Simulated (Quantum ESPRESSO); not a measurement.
# CrSiTe3: which magnetic order is lowest, part 2 of 2

Does CrSiTe3 prefer parallel or opposed moments, or none?

Quantum ESPRESSO 7.5; PBE with U = 3.5 eV on Cr d (ortho-atomic projectors); plane waves with GBRV 1.5 PBE potentials, no spin-orbit coupling.

So far, absolute magnetization (μB): step 2 (run 1 (ferro ++)) 9.51.

**3. Run 2, typed as antiferro +−**

Contents of pw.in:

```
&CONTROL
  calculation = 'scf'
  prefix = 'pwscf'
  outdir = './tmp'
  pseudo_dir = './pseudo'
  disk_io = 'nowf'
/
&SYSTEM
  ibrav = 0
  celldm(1) = 8
  nat = 10
  ntyp = 4
  ecutwfc = 40
  ecutrho = 280
  nbnd = 49
  occupations = 'smearing'
  smearing = 'fd'
  degauss = 0.00367493
  nspin = 2
  starting_magnetization(1) = 0.2143
  starting_magnetization(2) = -0.2143
  starting_magnetization(3) = 0
  starting_magnetization(4) = 0
/
&ELECTRONS
  conv_thr = 2d-08
  electron_maxstep = 150
  mixing_beta = 0.3
/
ATOMIC_SPECIES
Cr1    51.9961 cr_pbe_v1.5.uspp.F.UPF
Cr2    51.9961 cr_pbe_v1.5.uspp.F.UPF
Si     28.0850 si_pbe_v1.uspp.F.UPF
Te    127.6000 te_pbe_v1.uspp.F.UPF
CELL_PARAMETERS alat
   0.8067385939986    0.4657707444155    1.7143779670744
  -0.8067385939986    0.4657707444155    1.7143779670744
   0.0000000000000   -0.9315414888310    1.7143779670744
ATOMIC_POSITIONS crystal
Cr1     0.6661873000    0.6661873000    0.6661873000
Cr2     0.3338127000    0.3338127000    0.3338127000
Si      0.0522024200    0.0522024200    0.0522024200
Si      0.9477975800    0.9477975800    0.9477975800
Te      0.7211835100    0.0776504400    0.4397477900
Te      0.4397477900    0.7211835100    0.0776504400
Te      0.0776504400    0.4397477900    0.7211835100
Te      0.9223495600    0.5602522100    0.2788164900
Te      0.5602522100    0.2788164900    0.9223495600
Te      0.2788164900    0.9223495600    0.5602522100
K_POINTS automatic
4 4 4 0 0 0
HUBBARD {ortho-atomic}
U Cr1-3d 3.5000
U Cr2-3d 3.5000
```

Started as:

```sh
> OMP_NUM_THREADS=1 mpirun -n 4 pw.x -nk 4 -in pw.in > pw.out
```

Output:

```text
[banner, memory and clock lines left out]
Program PWSCF v.7.5 starts

     Message from routine setup:
     using ibrav=0 with symmetry is DISCOURAGED, use correct ibrav instead

     bravais-lattice index     =            0
     lattice parameter (alat)  =       8.0000  a.u.
     unit-cell volume          =    1978.9409 (a.u.)^3
     number of atoms/cell      =           10
     number of atomic types    =            4
     number of electrons       =        72.00
     number of Kohn-Sham states=           49
     kinetic-energy cutoff     =      40.0000  Ry
     charge density cutoff     =     280.0000  Ry
     scf convergence threshold =      2.0E-08
     mixing beta               =       0.3000
     number of iterations used =            8  plain     mixing
     Exchange-correlation= SLA  PW   PBE  PBE
                           (   1   4   3   4   0   0   0)
     Hubbard projectors: ortho-atomic
     Hubbard parameters of DFT+U (Dudarev formulation) in eV:
     U(Cr1-3d) =  3.5000
     U(Cr2-3d) =  3.5000

     Internal variables: lda_plus_u =T, lda_plus_u_kind = 0

     Internal variables: orbital_resolved =F, hub_pot_fix =F, apply_U = F

     celldm(1)=   8.000000  celldm(2)=   0.000000  celldm(3)=   0.000000
     celldm(4)=   0.000000  celldm(5)=   0.000000  celldm(6)=   0.000000

     crystal axes: (cart. coord. in units of alat)
               a(1) = (   0.806739   0.465771   1.714378 )
               a(2) = (  -0.806739   0.465771   1.714378 )
               a(3) = (   0.000000  -0.931541   1.714378 )

     reciprocal axes: (cart. coord. in units 2 pi/alat)
               b(1) = (  0.619779  0.357830  0.194434 )
               b(2) = ( -0.619779  0.357830  0.194434 )
               b(3) = ( -0.000000 -0.715660  0.194434 )

     PseudoPot. # 1 for Cr read from file:
     cr_pbe_v1.5.uspp.F.UPF
     Pseudo is Ultrasoft + core correction, Zval = 14.0

     PseudoPot. # 2 for Cr read from file:
     cr_pbe_v1.5.uspp.F.UPF
     Pseudo is Ultrasoft + core correction, Zval = 14.0

     PseudoPot. # 3 for Si read from file:
     si_pbe_v1.uspp.F.UPF
     Pseudo is Ultrasoft + core correction, Zval =  4.0

     PseudoPot. # 4 for Te read from file:
     te_pbe_v1.uspp.F.UPF
     Pseudo is Ultrasoft + core correction, Zval =  6.0

     atomic species   valence    mass     pseudopotential
     Cr1              14.00    51.99610     Cr( 1.00)
     Cr2              14.00    51.99610     Cr( 1.00)
     Si                4.00    28.08500     Si( 1.00)
     Te                6.00   127.60000     Te( 1.00)

     Starting magnetic structure
     atomic species   magnetization
     Cr1             0.214
     Cr2            -0.214
     Si              0.000
     Te              0.000

      3 Sym. Ops. (no inversion) found

   Cartesian axes

     site n.     atom                  positions (alat units)
         1        Cr1    tau(   1) = (  -0.0000000  -0.0000000   3.4262905  )
         2        Cr2    tau(   2) = (   0.0000000  -0.0000000   1.7168434  )
         3        Si     tau(   3) = (  -0.0000000   0.0000000   0.2684840  )
         4        Si     tau(   4) = (  -0.0000000  -0.0000000   4.8746499  )
         5        Te     tau(   5) = (   0.5191630  -0.0375698   2.1233972  )
         6        Te     tau(   6) = (  -0.2270451   0.4683932   2.1233972  )
         7        Te     tau(   7) = (  -0.2921179  -0.4308234   2.1233972  )
         8        Te     tau(   8) = (   0.2921179   0.4308234   3.0197367  )
         9        Te     tau(   9) = (   0.2270451  -0.4683932   3.0197367  )
        10        Te     tau(  10) = (  -0.5191630   0.0375698   3.0197367  )

     number of k points=    14  Fermi-Dirac smearing, width (Ry)=  0.0037
                       cart. coord. in units 2pi/alat
        k(    1) = (   0.0000000   0.0000000   0.0000000), wk =   0.0156250
        k(    2) = (  -0.0000000  -0.1789149   0.0486085), wk =   0.0937500
        k(    3) = (   0.0000000   0.3578298  -0.0972170), wk =   0.0468750
        k(    4) = (  -0.1549449  -0.0894575   0.0972170), wk =   0.0937500
        k(    5) = (  -0.1549449   0.4472873  -0.0486085), wk =   0.0937500
        [... 9 further k-points ...]

     Dense  grid:   156649 G-vectors     FFT dimensions: (  90,  90,  90)

     Smooth grid:    67585 G-vectors     FFT dimensions: (  64,  64,  64)

     Generating pointlists ...
     new r_m :   0.2722 (alat units)  2.1774 (a.u.) for type    1
     new r_m :   0.2722 (alat units)  2.1774 (a.u.) for type    2
     new r_m :   0.2215 (alat units)  1.7720 (a.u.) for type    3
     new r_m :   0.2461 (alat units)  1.9684 (a.u.) for type    4

     Initial potential from superposition of free atoms

     starting charge      69.9973, renormalised to      72.0000

     negative rho (up, down):  8.683E-04 8.683E-04

     STARTING HUBBARD OCCUPATIONS:

     =================== HUBBARD OCCUPATIONS ===================
     ------------------------ ATOM    1 ------------------------
     Tr[ns(  1)] (up, down, total) =   3.40000  0.00000  3.40000
     Atomic magnetic moment for atom   1 =   3.40000
     [... lines left out ...]
     ------------------------ ATOM    2 ------------------------
     Tr[ns(  2)] (up, down, total) =   0.00000  3.40000  3.40000
     Atomic magnetic moment for atom   2 =  -3.40000
     [... lines left out ...]
     Number of occupied Hubbard levels =    6.8000

     Atomic wfc used for Hubbard projectors are orthogonalized

     Starting wfcs are   52 randomized atomic wfcs

     Self-consistent Calculation

     iteration #  1     ecut=    40.00 Ry     beta= 0.30
     Davidson diagonalization with overlap
     ethr =  1.00E-02,  avg # of iterations =  3.1

     =================== HUBBARD OCCUPATIONS ===================
     ------------------------ ATOM    1 ------------------------
     Tr[ns(  1)] (up, down, total) =   4.42340  0.55894  4.98235
     Atomic magnetic moment for atom   1 =   3.86446
     [... lines left out ...]
     ------------------------ ATOM    2 ------------------------
     Tr[ns(  2)] (up, down, total) =   0.55890  4.42328  4.98218
     Atomic magnetic moment for atom   2 =  -3.86438
     [... lines left out ...]
     Number of occupied Hubbard levels =    9.9645

     negative rho (up, down):  8.210E-04 8.212E-04

     total energy              =    -528.71866678 Ry
     estimated scf accuracy    <       1.23597630 Ry

     total magnetization       =    -0.00 Bohr mag/cell
     absolute magnetization    =     8.70 Bohr mag/cell

     iteration #  2     ecut=    40.00 Ry     beta= 0.30
     Davidson diagonalization with overlap
     ethr =  1.72E-03,  avg # of iterations =  4.1

     negative rho (up, down):  1.320E-03 1.321E-03

     total energy              =    -528.90410935 Ry
     estimated scf accuracy    <       1.07674899 Ry

     total magnetization       =    -0.00 Bohr mag/cell
     absolute magnetization    =     7.41 Bohr mag/cell

     [... further iterations left out ...]

     iteration # 14     ecut=    40.00 Ry     beta= 0.30
     Davidson diagonalization with overlap
     ethr =  9.55E-11,  avg # of iterations =  4.0

     negative rho (up, down):  5.327E-03 5.327E-03

     total energy              =    -529.04622186 Ry
     estimated scf accuracy    <       0.00000004 Ry

     total magnetization       =    -0.00 Bohr mag/cell
     absolute magnetization    =     8.83 Bohr mag/cell

     iteration # 15     ecut=    40.00 Ry     beta= 0.30
     Davidson diagonalization with overlap
     ethr =  6.03E-11,  avg # of iterations =  3.0

     negative rho (up, down):  5.327E-03 5.327E-03

     Magnetic moment per site  (integrated on atomic sphere of radius R)
     atom   1 (R=0.272)  charge= 12.5369  magn=  3.5121
     atom   2 (R=0.272)  charge= 12.5368  magn= -3.5121
     atom   3 (R=0.221)  charge=  1.6193  magn=  0.0001
     atom   4 (R=0.221)  charge=  1.6193  magn= -0.0001
     atom   5 (R=0.246)  charge=  2.6808  magn= -0.0010
     atom   6 (R=0.246)  charge=  2.6808  magn= -0.0010
     atom   7 (R=0.246)  charge=  2.6808  magn= -0.0010
     atom   8 (R=0.246)  charge=  2.6808  magn=  0.0010
     atom   9 (R=0.246)  charge=  2.6808  magn=  0.0010
     atom  10 (R=0.246)  charge=  2.6808  magn=  0.0010

     End of self-consistent calculation

     =================== HUBBARD OCCUPATIONS ===================
     ------------------------ ATOM    1 ------------------------
     Tr[ns(  1)] (up, down, total) =   4.14064  0.35258  4.49322
     Atomic magnetic moment for atom   1 =   3.78806
     [... lines left out ...]
     ------------------------ ATOM    2 ------------------------
     Tr[ns(  2)] (up, down, total) =   0.35257  4.14062  4.49319
     Atomic magnetic moment for atom   2 =  -3.78805
     [... lines left out ...]
     Number of occupied Hubbard levels =    8.9864

     [... lines left out ...]
     the Fermi energy is     6.1066 ev

!    total energy              =    -529.04622194 Ry
     estimated scf accuracy    <          7.5E-09 Ry
     smearing contrib. (-TS)   =      -0.00001583 Ry
     internal energy E=F+TS    =    -529.04620611 Ry

     The total energy is F=E-TS. E is the sum of the following terms:
     one-electron contribution =    -347.94257003 Ry
     hartree contribution      =     197.41367093 Ry
     xc contribution           =    -140.53912194 Ry
     ewald contribution        =    -238.19940137 Ry
     Hubbard energy            =       0.22121629 Ry

     total magnetization       =     0.00 Bohr mag/cell
     absolute magnetization    =     8.83 Bohr mag/cell

     convergence has been achieved in  15 iterations
```

It took 1.8 min on 4 MPI ranks of Intel Xeon 6975P-C (Granite Rapids), shared host; peak memory 1.6 GiB; 7 min of CPU time.

Spin moment in the atom's sphere by atom:

| atom | spin moment in the atom's sphere (μB) |
| --- | --- |
| Cr1 | 3.51 |
| Cr2 | -3.51 |
| Si3 | 0.00 |
| Si4 | 0.00 |
| Te5 | 0.00 |
| Te6 | 0.00 |
| Te7 | 0.00 |
| Te8 | 0.00 |
| Te9 | 0.00 |
| Te10 | 0.00 |

Numbers from this step:

- smearing term TS: 2.15e-4 eV
- magnetization: 0 μB
- absolute magnetization: 8.827 μB
- final state: antiferromagnetic

**4. Run 3 (no spin polarisation)**

Edit pw.in of step 3 so:

```diff
@@ -11,3 +11,3 @@
   nat = 10
-  ntyp = 4
+  ntyp = 3
   ecutwfc = 40
@@ -18,7 +18,2 @@
   degauss = 0.00367493
-  nspin = 2
-  starting_magnetization(1) = 0.2143
-  starting_magnetization(2) = -0.2143
-  starting_magnetization(3) = 0
-  starting_magnetization(4) = 0
 /
@@ -30,4 +25,3 @@
 ATOMIC_SPECIES
-Cr1    51.9961 cr_pbe_v1.5.uspp.F.UPF
-Cr2    51.9961 cr_pbe_v1.5.uspp.F.UPF
+Cr     51.9961 cr_pbe_v1.5.uspp.F.UPF
 Si     28.0850 si_pbe_v1.uspp.F.UPF
@@ -39,4 +33,4 @@
 ATOMIC_POSITIONS crystal
-Cr1     0.6661873000    0.6661873000    0.6661873000
-Cr2     0.3338127000    0.3338127000    0.3338127000
+Cr      0.6661873000    0.6661873000    0.6661873000
+Cr      0.3338127000    0.3338127000    0.3338127000
 Si      0.0522024200    0.0522024200    0.0522024200
@@ -52,3 +46,2 @@
 HUBBARD {ortho-atomic}
-U Cr1-3d 3.5000
-U Cr2-3d 3.5000
+U Cr-3d 3.5000
```

Output:

```text
     [... lines left out ...]
Program PWSCF v.7.5 starts
     [... lines left out ...]
     number of atoms/cell      =           10
     [... lines left out ...]
     number of electrons       =        72.00
     number of Kohn-Sham states=           49
     kinetic-energy cutoff     =      40.0000  Ry
     charge density cutoff     =     280.0000  Ry
     scf convergence threshold =      2.0E-08
     [... lines left out ...]
      6 Sym. Ops., with inversion, found
     [... lines left out ...]
     number of k points=    14  Fermi-Dirac smearing, width (Ry)=  0.0037
     [... lines left out ...]
     iteration # 15     ecut=    40.00 Ry     beta= 0.30
     [... lines left out ...]
     Tr[ns(  1)] =   4.60042
     [... lines left out ...]
     Tr[ns(  2)] =   4.60042
     [... lines left out ...]
     the Fermi energy is     5.6420 ev
!    total energy              =    -528.59828536 Ry
     estimated scf accuracy    <          7.2E-09 Ry
     smearing contrib. (-TS)   =      -0.00180107 Ry
     [... lines left out ...]
     convergence has been achieved in  15 iterations
```

The job ended after 54 s (4 MPI ranks; peak memory 1.2 GiB).

Numbers from this step:

- smearing term TS: 0.02450 eV
- final state: non-magnetic (no spin polarisation)

**5. The states side by side**

An order is kept where moments of 0.15 μB or more survive with the typed signs; meshes match where a doubled cell samples the same k points as the first cell.

Orders:

| start | final state | typed order kept | energy over the lowest (meV a seeded atom) | largest site moment (μB) | net moment (μB a cell of the first run) | mesh matched | CPU time (s) |
| --- | --- | --- | --- | --- | --- | --- | --- |
| ferro ++ | ferromagnetic | yes | 0 | 3.544 | 6 | yes | 361.9 |
| antiferro +- | antiferromagnetic | yes | 46.41 | 3.512 | 0 | yes | 419.9 |
| no spin polarisation | non-magnetic | - | 3094 | 0 | 0 | yes | 214 |

**6. Occupations of the corrected shells in the lowest state**

Occupations of the Hubbard shells:

```csv
block,type,shell,spin,electrons,occupation numbers
1,Cr,3d,up,4.152,0.617 0.617 0.971 0.971 0.977
1,Cr,3d,down,0.3446,0.018 0.018 0.024 0.142 0.142
2,Cr,3d,up,4.152,0.617 0.617 0.971 0.971 0.977
2,Cr,3d,down,0.3446,0.018 0.018 0.024 0.142 0.142
```

**7. Summary of results**

```json
{"lowest state found": "ferromagnetic (from ferro ++)", "largest site moment": "3.54 μB", "next state with moments": "antiferromagnetic, 46.4 meV a seeded atom higher", "state without moments (under the same U)": "3094 meV a seeded atom higher"}
```

In words: Under a U the spinless run pays the Hubbard penalty of a partly filled shell, so its energy overstates what forming the moments gains. Only these 3 starts were compared; other wavevectors, canted and longer-period orders were not.

[Logs and program files are shortened in this print: banners, set-up blocks, solver, clock and traceback lines can be left out without a mark of their own.]

[Logs are printed without paths, hosts, clocks, repeated set-up lines and the standing remarks that a program may print on its own settings, such as how far it seeks lower states.]

[Hosts, paths, dates, database ids (printed as entryN), source tags and the programs' standing remarks are cut or masked in the printed files.]

[Where a cell is said to come from a database of computed structures, the database is the Materials Project.]
